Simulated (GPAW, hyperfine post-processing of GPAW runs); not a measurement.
# Reading the 7Li spectrum of Li2MnO2F

Calculated values: DFT, revPBE+U, plane-wave PAW, GPAW setups, collinear spin, scalar-relativistic (GPAW), contact and point-dipole shifts scaled to 340 K with Θ = 0 K (a pure Curie law); spin-only moments, above the ordering temperature.

```cif
data_structure
_symmetry_space_group_name_H-M 'P 1'
_symmetry_Int_Tables_number 1
_cell_length_a 5.1739
_cell_length_b 5.1739
_cell_length_c 6.3589
_cell_angle_alpha 90.000
_cell_angle_beta 90.000
_cell_angle_gamma 135.076
_cell_volume 120.21
loop_
_atom_site_label
_atom_site_type_symbol
_atom_site_fract_x
_atom_site_fract_y
_atom_site_fract_z
_atom_site_occupancy
Mn1 Mn 0.00000 0.00000 0.50000 1
Mn2 Mn 0.00000 0.00000 0.00000 1
F3 F 0.17084 0.82916 0.25000 1
F4 F 0.82916 0.17084 0.75000 1
O5 O 0.50000 0.50000 0.00000 1
O6 O 0.50000 0.50000 0.50000 1
O7 O 0.11817 0.88183 0.75000 1
O8 O 0.88183 0.11817 0.25000 1
Li9 Li 0.62583 0.37417 0.75000 1
Li10 Li 0.37417 0.62583 0.25000 1
Li11 Li 0.66776 0.33224 0.25000 1
Li12 Li 0.33224 0.66776 0.75000 1
```

7Li MAS at 11.7 T (193.6 MHz), 60 kHz, 340 K; contact and dipolar shift alone, no orbital or quadrupolar part; lines under 1.5 % of the strongest are left out. NMR lines, with heights relative to the strongest:

```
position (ppm)  intensity
        -536.7        4.1
        -226.8         16
          83.1        100
         222.6        1.9
         393.0         20
         532.5        8.8
         702.9        2.5
         842.4         42
        1152.3         47
        1462.2         25
        1772.1         14
        2081.9        3.3
```

Q: Find the isotropic shifts among the lines and assign them to the Li sites.

Sidebands are spaced by 310 ppm (the spinning rate over the resonance of 193.6 MHz). An isotropic line need not be the tallest: it is the area-weighted centre of its own family of sidebands, and the one that stays put when the rate is changed. Isotropic shifts: 1152 ppm for atom 9 and the 1 atom equivalent to it (6 Mn through links of 90° (8) and 136° (2)), reduced anisotropy 817 ppm; 83 ppm for atom 11 and the 1 atom equivalent to it (6 Mn through links of 89° (8) and 125° (2)), reduced anisotropy -448 ppm. The families' total areas stand as 1:1; where areas are equal the match rests on the calculation.

Measured cost: 2.5 min on 4 MPI ranks of Arm Neoverse N1, shared host (GPAW, SCF, revPBE+U, spin-polarised, Li2MnO2F, 12 atoms, k-mesh 5×5×3, cutoff 500 eV).

[Logs are printed without paths, hosts, clocks, repeated set-up lines and the standing remarks that a program may print on its own settings, such as how far it seeks lower states.]

[Hosts, paths, dates, database ids (printed as entryN), source tags and the programs' standing remarks are cut or masked in the printed files.]
